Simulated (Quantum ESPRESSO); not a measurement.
# Magnetic state of InNi2SbO6 from several starts, part 2 of 3

A self-consistent run ends on one state, which hangs on the start. Several orders of InNi2SbO6 are started in Quantum ESPRESSO and their energies compared.

Quantum ESPRESSO 7.5; PBEsol; plane waves with GBRV 1.5 PBEsol potentials, no spin-orbit coupling.

So far, absolute magnetization (μB): step 2 (run 1, typed as ferro ++) 4.12.

## Step 3: Run 2, typed as antiferro +−

File pw.in:

```
&CONTROL
  calculation = 'scf'
  prefix = 'pwscf'
  outdir = './tmp'
  pseudo_dir = './pseudo'
  disk_io = 'nowf'
/
&SYSTEM
  ibrav = 0
  nat = 10
  ntyp = 5
  ecutwfc = 40
  ecutrho = 280
  nbnd = 64
  occupations = 'smearing'
  smearing = 'fd'
  degauss = 0.00367493
  nspin = 2
  starting_magnetization(1) = 0
  starting_magnetization(2) = 0.1111
  starting_magnetization(3) = -0.1111
  starting_magnetization(4) = 0
  starting_magnetization(5) = 0
/
&ELECTRONS
  conv_thr = 2d-08
  electron_maxstep = 150
  mixing_beta = 0.3
/
ATOMIC_SPECIES
In    114.8180 in_pbesol_v1.4.uspp.F.UPF
Ni1    58.6934 ni_pbesol_v1.4.uspp.F.UPF
Ni2    58.6934 ni_pbesol_v1.4.uspp.F.UPF
Sb    121.7600 sb_pbesol_v1.4.uspp.F.UPF
O      15.9990 o_pbesol_v1.2.uspp.F.UPF
CELL_PARAMETERS angstrom
   2.6431540372    1.5260256949    4.7466677741
  -2.6431540372    1.5260256949    4.7466677741
   0.0000000000   -3.0520513898    4.7466677741
ATOMIC_POSITIONS crystal
In      0.2056830000    0.2056830000    0.2056830000
Ni1     0.9983680000    0.9983680000    0.9983680000
Ni2     0.4931743300    0.4931743300    0.4931743300
Sb      0.6959510000    0.6959510000    0.6959510000
O       0.7864580000    0.0838620000    0.4128670000
O       0.0838620000    0.4128670000    0.7864580000
O       0.4128670000    0.7864580000    0.0838620000
O       0.3021400000    0.8828500000    0.6150450000
O       0.8828500000    0.6150450000    0.3021400000
O       0.6150450000    0.3021400000    0.8828500000
K_POINTS automatic
6 6 6 0 0 0
```

Command:

```sh
$ OMP_NUM_THREADS=1 mpirun -n 4 pw.x -nk 4 -in pw.in > pw.out
```

Output:

```text
[banner, memory and clock lines left out]
Program PWSCF v.7.5 starts

     Message from routine setup:
     using ibrav=0 with symmetry is DISCOURAGED, use correct ibrav instead

     bravais-lattice index     =            0
     lattice parameter (alat)  =      10.6641  a.u.
     unit-cell volume          =     775.2129 (a.u.)^3
     number of atoms/cell      =           10
     number of atomic types    =            5
     number of electrons       =       100.00
     number of Kohn-Sham states=           64
     kinetic-energy cutoff     =      40.0000  Ry
     charge density cutoff     =     280.0000  Ry
     scf convergence threshold =      2.0E-08
     mixing beta               =       0.3000
     number of iterations used =            8  plain     mixing
     Exchange-correlation= SLA  PW   PSX  PSC
                           (   1   4  10   8   0   0   0)

     celldm(1)=  10.664130  celldm(2)=   0.000000  celldm(3)=   0.000000
     celldm(4)=   0.000000  celldm(5)=   0.000000  celldm(6)=   0.000000

     crystal axes: (cart. coord. in units of alat)
               a(1) = (   0.468377   0.270418   0.841128 )
               a(2) = (  -0.468377   0.270418   0.841128 )
               a(3) = (   0.000000  -0.540836   0.841128 )

     reciprocal axes: (cart. coord. in units 2 pi/alat)
               b(1) = (  1.067515  0.616330  0.396293 )
               b(2) = ( -1.067515  0.616330  0.396293 )
               b(3) = (  0.000000 -1.232660  0.396293 )

     PseudoPot. # 1 for In read from file:
     in_pbesol_v1.4.uspp.F.UPF
     Pseudo is Ultrasoft + core correction, Zval = 13.0

     PseudoPot. # 2 for Ni read from file:
     ni_pbesol_v1.4.uspp.F.UPF
     Pseudo is Ultrasoft + core correction, Zval = 18.0

     PseudoPot. # 3 for Ni read from file:
     ni_pbesol_v1.4.uspp.F.UPF
     Pseudo is Ultrasoft + core correction, Zval = 18.0

     PseudoPot. # 4 for Sb read from file:
     sb_pbesol_v1.4.uspp.F.UPF
     Pseudo is Ultrasoft + core correction, Zval = 15.0

     PseudoPot. # 5 for O  read from file:
     o_pbesol_v1.2.uspp.F.UPF
     Pseudo is Ultrasoft + core correction, Zval =  6.0

     atomic species   valence    mass     pseudopotential
     In               13.00   114.81800     In( 1.00)
     Ni1              18.00    58.69340     Ni( 1.00)
     Ni2              18.00    58.69340     Ni( 1.00)
     Sb               15.00   121.76000     Sb( 1.00)
     O                 6.00    15.99900     O ( 1.00)

     Starting magnetic structure
     atomic species   magnetization
     In              0.000
     Ni1             0.111
     Ni2            -0.111
     Sb              0.000
     O               0.000

      3 Sym. Ops. (no inversion) found

   Cartesian axes

     site n.     atom                  positions (alat units)
         1        In     tau(   1) = (  -0.0000000   0.0000000   0.5190174  )
         2        Ni1    tau(   2) = (  -0.0000000  -0.0000000   2.5192668  )
         3        Ni2    tau(   3) = (   0.0000000   0.0000000   1.2444687  )
         4        Sb     tau(   4) = (  -0.0000000   0.0000000   1.7561523  )
         5        O      tau(   5) = (   0.3290801   0.0120568   1.0793249  )
         6        O      tau(   6) = (  -0.1540985  -0.2910201   1.0793249  )
         7        O      tau(   7) = (  -0.1749816   0.2789633   1.0793249  )
         8        O      tau(   8) = (  -0.2719914  -0.0121958   1.5140604  )
         9        O      tau(   9) = (   0.1254338   0.2416494   1.5140604  )
        10        O      tau(  10) = (   0.1465576  -0.2294536   1.5140604  )

     number of k points=    40  Fermi-Dirac smearing, width (Ry)=  0.0037
                       cart. coord. in units 2pi/alat
        k(    1) = (   0.0000000   0.0000000   0.0000000), wk =   0.0046296
        k(    2) = (   0.0000000  -0.2054434   0.0660488), wk =   0.0277778
        k(    3) = (   0.0000000  -0.4108868   0.1320977), wk =   0.0277778
        k(    4) = (   0.0000000   0.6163302  -0.1981465), wk =   0.0138889
        k(    5) = (  -0.1779192  -0.1027217   0.1320977), wk =   0.0277778
        [... 35 further k-points ...]

     Dense  grid:    61349 G-vectors     FFT dimensions: (  60,  60,  60)

     Smooth grid:    26491 G-vectors     FFT dimensions: (  45,  45,  45)

     Check: negative core charge=   -0.000007
     Generating pointlists ...
     new r_m :   0.1555 (alat units)  1.6584 (a.u.) for type    1
     new r_m :   0.1500 (alat units)  1.5992 (a.u.) for type    2
     new r_m :   0.1520 (alat units)  1.6205 (a.u.) for type    3
     new r_m :   0.1465 (alat units)  1.5627 (a.u.) for type    4
     new r_m :   0.1465 (alat units)  1.5627 (a.u.) for type    5

     Initial potential from superposition of free atoms

     starting charge      93.5000, renormalised to     100.0000
     Starting wfcs are   68 randomized atomic wfcs

     Self-consistent Calculation

     iteration #  1     ecut=    40.00 Ry     beta= 0.30
     Davidson diagonalization with overlap
     ethr =  1.00E-02,  avg # of iterations =  4.1

     total energy              =   -1164.76278443 Ry
     estimated scf accuracy    <      88.22633714 Ry

     total magnetization       =    -0.15 Bohr mag/cell
     absolute magnetization    =     2.08 Bohr mag/cell

     iteration #  2     ecut=    40.00 Ry     beta= 0.30
     Davidson diagonalization with overlap
     ethr =  1.00E-02,  avg # of iterations =  3.0

     total energy              =   -1197.52190508 Ry
     estimated scf accuracy    <      50.34891959 Ry

     total magnetization       =     0.00 Bohr mag/cell
     absolute magnetization    =     0.29 Bohr mag/cell

     [... further iterations left out ...]

     iteration # 18     ecut=    40.00 Ry     beta= 0.30
     Davidson diagonalization with overlap
     ethr =  2.91E-10,  avg # of iterations =  2.0

     total energy              =   -1197.28928616 Ry
     estimated scf accuracy    <       0.00000009 Ry

     total magnetization       =     0.00 Bohr mag/cell
     absolute magnetization    =     3.43 Bohr mag/cell

     iteration # 19     ecut=    40.00 Ry     beta= 0.30
     Davidson diagonalization with overlap
     ethr =  8.84E-11,  avg # of iterations =  2.0

     Magnetic moment per site  (integrated on atomic sphere of radius R)
     atom   1 (R=0.156)  charge=  9.3051  magn=  0.0015
     atom   2 (R=0.150)  charge= 15.5595  magn=  1.4235
     atom   3 (R=0.152)  charge= 15.6166  magn= -1.4370
     atom   4 (R=0.147)  charge= 10.1003  magn= -0.0013
     atom   5 (R=0.147)  charge=  5.4557  magn=  0.0088
     atom   6 (R=0.147)  charge=  5.4557  magn=  0.0088
     atom   7 (R=0.147)  charge=  5.4557  magn=  0.0088
     atom   8 (R=0.147)  charge=  5.4728  magn= -0.0055
     atom   9 (R=0.147)  charge=  5.4728  magn= -0.0055
     atom  10 (R=0.147)  charge=  5.4728  magn= -0.0055

     End of self-consistent calculation

     [... lines left out ...]
     the Fermi energy is    10.8762 ev

!    total energy              =   -1197.28928673 Ry
     estimated scf accuracy    <       0.00000001 Ry
     smearing contrib. (-TS)   =      -0.00019121 Ry
     internal energy E=F+TS    =   -1197.28909552 Ry

     The total energy is F=E-TS. E is the sum of the following terms:
     one-electron contribution =    -673.05121287 Ry
     hartree contribution      =     400.09605952 Ry
     xc contribution           =    -194.74225342 Ry
     ewald contribution        =    -729.59168876 Ry

     total magnetization       =     0.00 Bohr mag/cell
     absolute magnetization    =     3.43 Bohr mag/cell

     convergence has been achieved in  19 iterations
```

Elapsed: 3 min, on 4 MPI ranks of Arm Neoverse V2, shared host; peak memory 0.95 GiB; 12 min of CPU time.

Spin moment in the atom's sphere by atom:

| atom | spin moment in the atom's sphere (μB) |
| --- | --- |
| In1 | 0.00 |
| Ni2 | 1.42 |
| Ni3 | -1.44 |
| Sb4 | 0.00 |
| O5 | 0.01 |
| O6 | 0.01 |
| O7 | 0.01 |
| O8 | -0.01 |
| O9 | -0.01 |
| O10 | -0.01 |

Numbers from this step:

```
smearing term TS       : 0.002601 eV
magnetization          : 0 μB
absolute magnetization : 3.429 μB
final state            : antiferromagnetic
```

## Step 4: The states side by side

An order is kept where moments of 0.15 μB or more survive with the typed signs; meshes match where a doubled cell samples the same k points as the first cell.

Orders:

| start | final state | typed order kept | energy over the lowest (meV a seeded atom) | largest site moment (μB) | net moment (μB a cell of the first run) | mesh matched | CPU time (s) |
| --- | --- | --- | --- | --- | --- | --- | --- |
| ferro ++ | ferromagnetic | yes | 63.37 | 1.56 | 3.995 | yes | 773 |
| antiferro +- | antiferromagnetic | yes | 0 | 1.437 | 9.71e-4 | yes | 715.2 |

## Step 5: The lowest state again, with its states saved

Changes to pw.in since step 3:

```diff
@@ -5,3 +5,3 @@
   pseudo_dir = './pseudo'
-  disk_io = 'nowf'
+  disk_io = 'low'
 /
@@ -9,2 +9,3 @@
   ibrav = 0
+  celldm(1) = 8
   nat = 10
@@ -13,3 +14,3 @@
   ecutrho = 280
-  nbnd = 64
+  nbnd = 68
   occupations = 'smearing'
@@ -35,6 +36,6 @@
 O      15.9990 o_pbesol_v1.2.uspp.F.UPF
-CELL_PARAMETERS angstrom
-   2.6431540372    1.5260256949    4.7466677741
-  -2.6431540372    1.5260256949    4.7466677741
-   0.0000000000   -3.0520513898    4.7466677741
+CELL_PARAMETERS alat
+   0.6243546544384    0.3604713278128    1.1212377622045
+  -0.6243546544384    0.3604713278128    1.1212377622045
+   0.0000000000000   -0.7209426556257    1.1212377622045
 ATOMIC_POSITIONS crystal
```

Output:

```text
     [... lines left out ...]
Program PWSCF v.7.5 starts
     [... lines left out ...]
     number of atoms/cell      =           10
     [... lines left out ...]
     number of electrons       =       100.00
     number of Kohn-Sham states=           68
     kinetic-energy cutoff     =      40.0000  Ry
     charge density cutoff     =     280.0000  Ry
     scf convergence threshold =      2.0E-08
     [... lines left out ...]
      3 Sym. Ops. (no inversion) found
     [... lines left out ...]
     number of k points=    40  Fermi-Dirac smearing, width (Ry)=  0.0037
     [... lines left out ...]
     iteration # 19     ecut=    40.00 Ry     beta= 0.30
     [... lines left out ...]
     Magnetic moment per site  (integrated on atomic sphere of radius R)
     atom   1 (R=0.207)  charge=  9.3051  magn=  0.0015
     atom   2 (R=0.200)  charge= 15.5595  magn=  1.4235
     atom   3 (R=0.203)  charge= 15.6166  magn= -1.4370
     atom   4 (R=0.195)  charge= 10.1003  magn= -0.0013
     atom   5 (R=0.195)  charge=  5.4557  magn=  0.0088
     atom   6 (R=0.195)  charge=  5.4557  magn=  0.0088
     atom   7 (R=0.195)  charge=  5.4557  magn=  0.0088
     atom   8 (R=0.195)  charge=  5.4728  magn= -0.0055
     atom   9 (R=0.195)  charge=  5.4728  magn= -0.0055
     atom  10 (R=0.195)  charge=  5.4728  magn= -0.0055
     [... lines left out ...]
     the Fermi energy is    10.8762 ev
!    total energy              =   -1197.28928673 Ry
     estimated scf accuracy    <          5.5E-09 Ry
     smearing contrib. (-TS)   =      -0.00019121 Ry
     [... lines left out ...]
     total magnetization       =     0.00 Bohr mag/cell
     absolute magnetization    =     3.43 Bohr mag/cell
     convergence has been achieved in  19 iterations
```

The job ended after 3.3 min (4 MPI ranks; peak memory 0.96 GiB).

Numbers from this step:

```yaml
smearing_term_ts: 0.002602 eV
magnetization: 0 μB
absolute_magnetization: 3.429 μB
final_state: antiferromagnetic
largest_moment: 1.437 μB
```

[end of part 2 of 3]

[Logs and program files are shortened in this print: banners, set-up blocks, solver, clock and traceback lines can be left out without a mark of their own.]

[Logs are printed without paths, hosts, clocks, repeated set-up lines and the standing remarks that a program may print on its own settings, such as how far it seeks lower states.]

[Hosts, paths, dates, database ids (printed as entryN), source tags and the programs' standing remarks are cut or masked in the printed files.]

[Where a cell is said to come from a database of computed structures, the database is the Materials Project.]
